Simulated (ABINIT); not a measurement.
## SnSe2 (P-3m1): G0W0 in ABINIT against the k mesh

Aim: move the k mesh of a G0W0 run on SnSe2 (P-3m1) over a wide range.

Method: PBE and many-body steps on it, plane waves, in ABINIT 10.8.3.

## Step 1: Set-up

The structure is trigonal, space group P-3m1 (No. 164). The conventional cell has a = 3.811 Å, b = 3.811 Å, c = 6.136 Å, α = 90.00°, β = 90.00°, γ = 120.00°. Nearest to Sn lie 6 Se at 2.68 Å. Nearest to Se lie 3 Sn at 2.68 Å. Farther neighbours and most contacts between anions are not listed.

The cell and positions come from the Crystallography Open Database and are kept as given unless a step says otherwise.

## Step 2: Empty states on the mesh, 3×3×2 mesh, 413 bands

This step: ABINIT 10.8.3; DFT, PBE, plane waves, norm-conserving pseudopotentials.

The sums over transitions need many empty states on a uniform mesh; this step solves for them.

run.abi

```
acell 3*1.0 Angstrom
rprim 
  3.810999999987 0.000000000003 0.000000000000
  -1.905499999996 3.300422813810 0.000000000000
  0.000000000000 0.000000000000 6.136000000000
ntypat 2
znucl 50 34
natom 3
typat 1 2 2
xred 
  0.000000000000 0.000000000000 0.000000000000
  0.333333333333 0.666666666667 0.249000000000
  0.666666666667 0.333333333333 0.751000000000
pp_dirpath "pseudos"
pseudos "Sn.upf, Se.upf"
ecut 39
ngkpt 3 3 2
nshiftk 1
shiftk 0 0 0
kptopt 1
chksymbreak 0
iscf -2
irdden 1
istwfk *1
nband 413
nbdbuf 36
tolwfr 1e-09
nstep 60
prtvol 0
indata_prefix "in"
outdata_prefix "out"
tmpdata_prefix "tmp"
```

On the command line:

```
$ OMP_NUM_THREADS=1 mpirun -n 6 abinit run.abi > log
```

Numbers of over 12 decimals in the logs are rounded to 6 here.

Output:

```text
.Version 10.8.3 of ABINIT. v10.8.2 released Aug 2026.

 Symmetries : space group P-3 m 1 (#164); Bravais hP (primitive hexag.)
[... echo of the input left out ...]
== DATASET  1 ==================================================================
-   mpi_nproc: 6, omp_nthreads: 1 (-1 if OMP is not activated)

--- !DatasetInfo
iteration_state: {dtset: 1, }
dimensions: {natom: 3, nkpt: 6, mband: 413, nsppol: 1, nspinor: 1, nspden: 1, mpw: 6092, }
cutoff_energies: {ecut:  39.0, pawecutdg:  -1.0, }
[...]
5.84418    5.84418    5.84537    5.90032    5.90032    5.91264    5.91264    5.97255
   5.98555    5.98555    6.02638    6.02640    6.04917    6.11929    6.12026    6.14205
   6.14489    6.15799    6.19370    6.20576    6.21784
 prteigrs : prtvol=0 or 1, do not print more k-points.

== END DATASET(S) ==============================================================
================================================================================

 -outvars: echo values of variables after computation  --------
            nband         413
             nkpt           6
          spgroup         164
 [... the other variables as echoed above ...]

 Calculation completed.
```

Run time: 4.9 min. Hardware: 6 MPI ranks of Arm Neoverse N1, shared host; peak memory 0.77 GiB.

Numbers from this step:

```
gap                                                           : 1.063 eV
k of the valence top                                          : 0, 0, 0
k of the conduction bottom                                    : 0, 0, 0
least direct gap                                              : 1.063 eV
k points computed                                             : 6
lowest point of the top converged band, above the valence top : 149.4395 eV
```

On this mesh the gap is 1.063 eV.

The density comes from a self-consistent run that is not shown.

## Step 3: Empty states on the mesh, 3×3×1 mesh, 122 bands

Edit run.abi of step 2 so:

```diff
@@ -16,3 +16,3 @@
 ecut 39
-ngkpt 3 3 2
+ngkpt 3 3 1
 nshiftk 1
@@ -24,4 +24,4 @@
 istwfk *1
-nband 413
-nbdbuf 36
+nband 122
+nbdbuf 10
 tolwfr 1e-09
```

On the command line:

```
$ OMP_NUM_THREADS=2 mpirun -n 3 abinit run.abi > log
```

Output:

```text
.Version 10.8.3 of ABINIT. v10.8.2 released Aug 2026.

 Symmetries : space group P-3 m 1 (#164); Bravais hP (primitive hexag.)
[... echo of the input left out ...]
== DATASET  1 ==================================================================
-   mpi_nproc: 3, omp_nthreads: 2 (-1 if OMP is not activated)

--- !DatasetInfo
iteration_state: {dtset: 1, }
dimensions: {natom: 3, nkpt: 3, mband: 122, nsppol: 1, nspinor: 1, nspden: 1, mpw: 6078, }
cutoff_energies: {ecut:  39.0, pawecutdg:  -1.0, }
[...]
2.03795    2.10488    2.10605    2.12051    2.12051    2.13098    2.15054    2.15054
   2.19892    2.25571    2.25571    2.27424    2.35684    2.35782    2.35794    2.38946
   2.38977    2.39145
 prteigrs : prtvol=0 or 1, do not print more k-points.

== END DATASET(S) ==============================================================
================================================================================

 -outvars: echo values of variables after computation  --------
            nband         122
             nkpt           3
          spgroup         164
 [... the other variables as echoed above ...]

 Calculation completed.
```

Wall time 39 s (3 MPI ranks); peak memory 0.28 GiB.

Numbers from this step:

* gap: 1.063 eV
* k of the valence top: 0, 0, 0
* k of the conduction bottom: 0, 0, 0
* least direct gap: 1.063 eV
* k points computed: 3
* lowest point of the top converged band, above the valence top: 54.7207 eV

On this mesh the gap is 1.063 eV.

## Step 4: Empty states on the mesh, 6×6×4 mesh, 122 bands

Edit run.abi of step 3 so:

```diff
@@ -16,3 +16,3 @@
 ecut 39
-ngkpt 3 3 1
+ngkpt 6 6 4
 nshiftk 1
```

On the command line:

```
$ OMP_NUM_THREADS=1 mpirun -n 8 abinit run.abi > log
```

Output:

```text
.Version 10.8.3 of ABINIT. v10.8.2 released Aug 2026.

 Symmetries : space group P-3 m 1 (#164); Bravais hP (primitive hexag.)
[... echo of the input left out ...]
== DATASET  1 ==================================================================
-   mpi_nproc: 8, omp_nthreads: 1 (-1 if OMP is not activated)

--- !DatasetInfo
iteration_state: {dtset: 1, }
dimensions: {natom: 3, nkpt: 24, mband: 122, nsppol: 1, nspinor: 1, nspden: 1, mpw: 6092, }
cutoff_energies: {ecut:  39.0, pawecutdg:  -1.0, }
[...]
2.03795    2.10488    2.10605    2.12051    2.12051    2.13098    2.15054    2.15054
   2.19892    2.25571    2.25571    2.27424    2.35684    2.35782    2.35794    2.38946
   2.38977    2.39145
 prteigrs : prtvol=0 or 1, do not print more k-points.

== END DATASET(S) ==============================================================
================================================================================

 -outvars: echo values of variables after computation  --------
            nband         122
             nkpt          24
          spgroup         164
 [... the other variables as echoed above ...]

 Calculation completed.
```

It took 2.7 min on 8 MPI ranks; peak memory 0.88 GiB; 21 min of CPU time.

This step gave:

```
gap                                                           : 0.7957 eV
k of the valence top                                          : 0, 0, 0
k of the conduction bottom                                    : 0.5, 0, 0.25
least direct gap                                              : 1.063 eV
k points computed                                             : 24
lowest point of the top converged band, above the valence top : 54.7207 eV
```

On this mesh the gap is 0.796 eV.

## Step 5: Screening, 3×3×1 mesh, 112 bands, screening to 130.6 eV

The RPA dielectric matrix is built and inverted for each q.

This step: RPA screening on PBE, plane waves, norm-conserving pseudopotentials.

Edit run.abi of step 4 so:

```diff
@@ -16,3 +16,3 @@
 ecut 39
-ngkpt 6 6 4
+ngkpt 3 3 1
 nshiftk 1
@@ -21,10 +21,11 @@
 chksymbreak 0
-iscf -2
-irdden 1
 istwfk *1
-nband 122
-nbdbuf 10
-tolwfr 1e-09
-nstep 60
-prtvol 0
+occopt 1
+irdwfk 1
+optdriver 3
+nband 112
+ecuteps 4.8
+inclvkb 2
+awtr 1
+symchi 1
 indata_prefix "in"
```

Output:

```text
.Version 10.8.3 of ABINIT. v10.8.2 released Aug 2026.

 Symmetries : space group P-3 m 1 (#164); Bravais hP (primitive hexag.)
[... echo of the input left out ...]
== DATASET  1 ==================================================================
-   mpi_nproc: 8, omp_nthreads: 1 (-1 if OMP is not activated)

--- !DatasetInfo
iteration_state: {dtset: 1, }
dimensions: {natom: 3, nkpt: 3, mband: 112, nsppol: 1, nspinor: 1, nspden: 1, mpw: 6078, }
cutoff_energies: {ecut:  39.0, pawecutdg:  -1.0, }
electrons: {nelect:   4.60000000E+01, charge:   0.00000000E+00, occopt:   1.00000000E+00, tsmear:   1.00000000E-02, }

 SCREENING: Calculation of the susceptibility and dielectric matrices

 Based on a program developped by R.W. Godby, V. Olevano, G. Onida, and L. Reining.
 Incorporated in ABINIT by V. Olevano, G.-M. Rignanese, and M. Torrent.
.Using double precision arithmetic ; gwpc =  8

[... cell and pseudopotentials left out ...]
--------------------------------------------------------------------------------

 ==== K-mesh for the wavefunctions ====
 Number of points in the irreducible wedge :     3
[... list of points left out ...]
 Together with 12 symmetry operations and time-reversal symmetry
 yields     9 points in the full Brillouin Zone.

 ==== Q-mesh for the screening function ====
 Number of points in the irreducible wedge :     3
[... list of points left out ...]
 Together with 12 symmetry operations and time-reversal symmetry
 yields     9 points in the full Brillouin Zone.

 setmesh: FFT mesh size selected  =    24x   24x   45
          total number of points  =        25920

 vcoul_init : cutoff-mode = AUXILIARY_FUNCTION
 q-points for optical limit:   1
     1)      0.000010    0.000020    0.000030

- screening: taking advantage of time-reversal symmetry
- Maximum band index for partially occupied states nbvw = 23
- Remaining bands to be divided among processors   nbcw = 89
- Number of bands treated by each node ~11

 Number of electrons calculated from density =   46.0000; Expected =   46.0000
 average of density, n =  0.088322
 r_s =    1.3930
 omega_plasma =   28.6675 [eV]

 calculating chi0 at frequencies [eV] :
  1    0.000000E+00    0.000000E+00
  2    0.000000E+00    2.866746E+01

--------------------------------------------------------------------------------
  q-point number  1        q = ( 0.000000, 0.000000, 0.000000) [r.l.u.]
--------------------------------------------------------------------------------
[... chi0 elements left out ...]
 For q-point:  0.000010 0.000020 0.000030
  dielectric constant =  26.1797
  dielectric constant without local fields =  30.2358

  Average fulfillment of the sum rule on Im[epsilon] for q-point    1 :     54.48  [%]
[... wings left out ...]
  q-point number  2        q = ( 0.333333, 0.000000, 0.000000) [r.l.u.]
--------------------------------------------------------------------------------
[... chi0 elements left out ...]
  Average fulfillment of the sum rule on Im[epsilon] for q-point    2 :     59.91  [%]

 [... 1 further q-points ...]
```

The job ended after 12 s (8 MPI ranks; peak memory 1.1 GiB).

Numbers from this step:

```
ε∞ with local fields, on this mesh, along the program's q direction : 26.18
the same without local fields                                       : 30.24
plasma frequency                                                    : 28.67 eV
plane waves in the screening matrix                                 : 263
```

Local fields lower ε∞ by 13 %. On a Γ-centred mesh this coarse the value itself is usually too large, while a short band sum pulls it down.

## Step 6: 3×3×1

This step: G0W0 on PBE, plane waves, norm-conserving pseudopotentials.

Edit run.abi of step 5 so:

```diff
@@ -24,8 +24,15 @@
 irdwfk 1
-optdriver 3
+optdriver 4
 nband 112
+gwcalctyp 0
+ecutsigx 39
+symsigma 1
+nkptgw 1
+kptgw 
+  0.0000000000 0.0000000000 0.0000000000
+bdgw 
+  21 25
 ecuteps 4.8
-inclvkb 2
-awtr 1
-symchi 1
+irdscr 1
+ppmodel 1
 indata_prefix "in"
```

Output:

```text
.Version 10.8.3 of ABINIT. v10.8.2 released Aug 2026.

 Symmetries : space group P-3 m 1 (#164); Bravais hP (primitive hexag.)
[... echo of the input left out ...]
== DATASET  1 ==================================================================
-   mpi_nproc: 8, omp_nthreads: 1 (-1 if OMP is not activated)

--- !DatasetInfo
iteration_state: {dtset: 1, }
dimensions: {natom: 3, nkpt: 3, mband: 112, nsppol: 1, nspinor: 1, nspden: 1, mpw: 6078, }
cutoff_energies: {ecut:  39.0, pawecutdg:  -1.0, }
electrons: {nelect:   4.60000000E+01, charge:   0.00000000E+00, occopt:   1.00000000E+00, tsmear:   1.00000000E-02, }

 SIGMA: Calculation of the GW corrections

 Based on a program developped by R.W. Godby, V. Olevano, G. Onida, and L. Reining.
 Incorporated in ABINIT by V. Olevano, G.-M. Rignanese, and M. Torrent.
.Using double precision arithmetic ; gwpc =  8

[... cell and pseudopotentials left out ...]
--------------------------------------------------------------------------------

 ==== K-mesh for the wavefunctions ====
 Number of points in the irreducible wedge :     3
[... list of points left out ...]
 Together with 12 symmetry operations and time-reversal symmetry
 yields     9 points in the full Brillouin Zone.

 ==== Q-mesh for screening function ====
 Number of points in the irreducible wedge :     3
[... list of points left out ...]
 Together with 12 symmetry operations and time-reversal symmetry
 yields     9 points in the full Brillouin Zone.

 vcoul_init : cutoff-mode = AUXILIARY_FUNCTION
 q-points for optical limit:   1
     1)      0.000010    0.000020    0.000030
 setmesh: FFT mesh size selected  =    36x   36x   72
          total number of points  =        93312

 Number of electrons calculated from density =   46.0000; Expected =   46.0000
 average of density, n =  0.088322
 r_s =    1.3930
 omega_plasma =   28.6675 [eV]

 === KS Band Gaps ===
  >>>> For spin  1
   Minimum direct gap =   1.0626 [eV], located at k-point      :   0.0000  0.0000  0.0000
   Fundamental gap    =   1.0626 [eV], Top of valence bands at :   0.0000  0.0000  0.0000
                                       Bottom of conduction at :   0.0000  0.0000  0.0000
 SIGMA fundamental parameters:
 PLASMON POLE MODEL  1
 number of plane-waves for SigmaX                 5979
 number of plane-waves for SigmaC and W            263
 number of plane-waves for wavefunctions          5979
 number of bands                                   112
 number of independent spin polarizations            1
 number of spinorial components                      1
 number of k-points in IBZ                           3
 number of q-points in IBZ                           3
 number of symmetry operations                      12
 number of k-points in BZ                            9
 number of q-points in BZ                            9
 number of frequencies for dSigma/dE                 9
 frequency step for dSigma/dE [eV]                0.25
 number of omega for Sigma on real axis              0
 max omega for Sigma on real axis  [eV]           0.00
 zcut for avoiding poles [eV]                     0.10

 EPSILON^-1 parameters (SCR file):
 dimension of the eps^-1 matrix on file            263
 dimension of the eps^-1 matrix used               263
 number of plane-waves for wavefunctions          5979
 number of bands                                   112
 number of q-points in IBZ                           3
 number of frequencies                               2
 number of real frequencies                          1
 number of imag frequencies                          1

 matrix elements of self-energy operator (all in [eV])

 Perturbative Calculation

--- !SelfEnergy_ee
iteration_state: {dtset: 1, }
kpoint     : [   0.000,    0.000,    0.000, ]
spin       : 1
KS_gap     :    1.063
QP_gap     :    1.782
Delta_QP_KS:    0.720
data: !SigmaeeData |
     Band     E0 <VxcDFT>   SigX SigC(E0)      Z dSigC/dE  Sig(E)    E-E0       E
       21   3.393 -13.957 -17.237   2.432   0.782  -0.280 -14.620  -0.663   2.730
       22   3.393 -13.957 -17.237   2.432   0.782  -0.280 -14.620  -0.663   2.730
       23   3.798 -14.039 -17.539   2.434   0.778  -0.285 -14.868  -0.829   2.969
       24   4.861 -13.150  -9.936  -3.352   0.799  -0.252 -13.260  -0.109   4.751
       25   6.747 -10.996  -7.094  -3.964   0.804  -0.243 -11.046  -0.050   6.696

== END DATASET(S) ==============================================================
================================================================================

 -outvars: echo values of variables after computation  --------
           etotal      0.0000000000E+00
            nband         112
             nkpt           3
          spgroup         164
 [... the other variables as echoed above ...]

 Calculation completed.
```

Wall time 5.6 s (8 MPI ranks); peak memory 0.36 GiB; 44 s of CPU time.

This step gave:

- G0W0 gap on the points computed: 1.782 eV
- starting gap on the mesh: 1.063 eV
- k of the valence top: 0, 0, 0
- k of the conduction bottom: 0, 0, 0
- Z at the valence top: 0.778
- Z at the conduction bottom: 0.799
- least direct G0W0 gap on the computed points: 1.782 eV

## Step 7: Screening, 3×3×2 mesh, 112 bands, screening to 130.6 eV

This step: RPA screening on PBE, plane waves, norm-conserving pseudopotentials.

Edit run.abi of step 6 so:

```diff
@@ -16,3 +16,3 @@
 ecut 39
-ngkpt 3 3 1
+ngkpt 3 3 2
 nshiftk 1
@@ -24,15 +24,8 @@
 irdwfk 1
-optdriver 4
+optdriver 3
 nband 112
-gwcalctyp 0
-ecutsigx 39
-symsigma 1
-nkptgw 1
-kptgw 
-  0.0000000000 0.0000000000 0.0000000000
-bdgw 
-  21 25
 ecuteps 4.8
-irdscr 1
-ppmodel 1
+inclvkb 2
+awtr 1
+symchi 1
 indata_prefix "in"
```

Output:

```text
.Version 10.8.3 of ABINIT. v10.8.2 released Aug 2026.

 Symmetries : space group P-3 m 1 (#164); Bravais hP (primitive hexag.)
[... echo of the input left out ...]
== DATASET  1 ==================================================================
-   mpi_nproc: 8, omp_nthreads: 1 (-1 if OMP is not activated)

--- !DatasetInfo
iteration_state: {dtset: 1, }
dimensions: {natom: 3, nkpt: 6, mband: 112, nsppol: 1, nspinor: 1, nspden: 1, mpw: 6092, }
cutoff_energies: {ecut:  39.0, pawecutdg:  -1.0, }
electrons: {nelect:   4.60000000E+01, charge:   0.00000000E+00, occopt:   1.00000000E+00, tsmear:   1.00000000E-02, }

 SCREENING: Calculation of the susceptibility and dielectric matrices

 Based on a program developped by R.W. Godby, V. Olevano, G. Onida, and L. Reining.
 Incorporated in ABINIT by V. Olevano, G.-M. Rignanese, and M. Torrent.
.Using double precision arithmetic ; gwpc =  8

[... cell and pseudopotentials left out ...]
--------------------------------------------------------------------------------

 ==== K-mesh for the wavefunctions ====
 Number of points in the irreducible wedge :     6
[... list of points left out ...]
 Together with 12 symmetry operations and time-reversal symmetry
 yields    18 points in the full Brillouin Zone.

 ==== Q-mesh for the screening function ====
 Number of points in the irreducible wedge :     6
[... list of points left out ...]
 Together with 12 symmetry operations and time-reversal symmetry
 yields    18 points in the full Brillouin Zone.

 setmesh: FFT mesh size selected  =    24x   24x   45
          total number of points  =        25920

 vcoul_init : cutoff-mode = AUXILIARY_FUNCTION
 q-points for optical limit:   1
     1)      0.000010    0.000020    0.000030

- screening: taking advantage of time-reversal symmetry
- Maximum band index for partially occupied states nbvw = 23
- Remaining bands to be divided among processors   nbcw = 89
- Number of bands treated by each node ~11

 Number of electrons calculated from density =   46.0000; Expected =   46.0000
 average of density, n =  0.088322
 r_s =    1.3930
 omega_plasma =   28.6675 [eV]

 calculating chi0 at frequencies [eV] :
  1    0.000000E+00    0.000000E+00
  2    0.000000E+00    2.866746E+01

--------------------------------------------------------------------------------
  q-point number  1        q = ( 0.000000, 0.000000, 0.000000) [r.l.u.]
--------------------------------------------------------------------------------
[... chi0 elements left out ...]
 For q-point:  0.000010 0.000020 0.000030
  dielectric constant =  20.1596
  dielectric constant without local fields =  23.0074

  Average fulfillment of the sum rule on Im[epsilon] for q-point    1 :     54.59  [%]
[... wings left out ...]
  q-point number  2        q = ( 0.333333, 0.000000, 0.000000) [r.l.u.]
--------------------------------------------------------------------------------
[... chi0 elements left out ...]
  Average fulfillment of the sum rule on Im[epsilon] for q-point    2 :     60.07  [%]

 [... 4 further q-points ...]
```

The job ended after 29 s (8 MPI ranks; peak memory 1.5 GiB; 3.9 min of CPU time).

This step gave:

* ε∞ with local fields, on this mesh, along the program's q direction: 20.16
* the same without local fields: 23.01
* plasma frequency: 28.67 eV
* plane waves in the screening matrix: 263

(Continued in part 2 of 2.)

[Paths, hosts, dates, memory and timing lines, banners, echoed tables and standing remarks are left out of the program output.]

[Logs are printed without paths, hosts, clocks, repeated set-up lines and the standing remarks that a program may print on its own settings, such as how far it seeks lower states.]

[Runs of the session that timed out or met a known fault of the program may be left out.]

[Hosts, paths, dates, database ids (printed as entryN), source tags and the programs' standing remarks are cut or masked in the printed files.]

[G0W0 gaps are taken among the corrected bands and points alone; a level outside them can change the order at an edge.]

[Where the unnamed code stands beside ABINIT at settings called matched, ABINIT's density can come from a denser mesh and the files from another edition; pairs whose starting gaps differed by over 0.03 eV were left out, so agreement reads better than it is.]
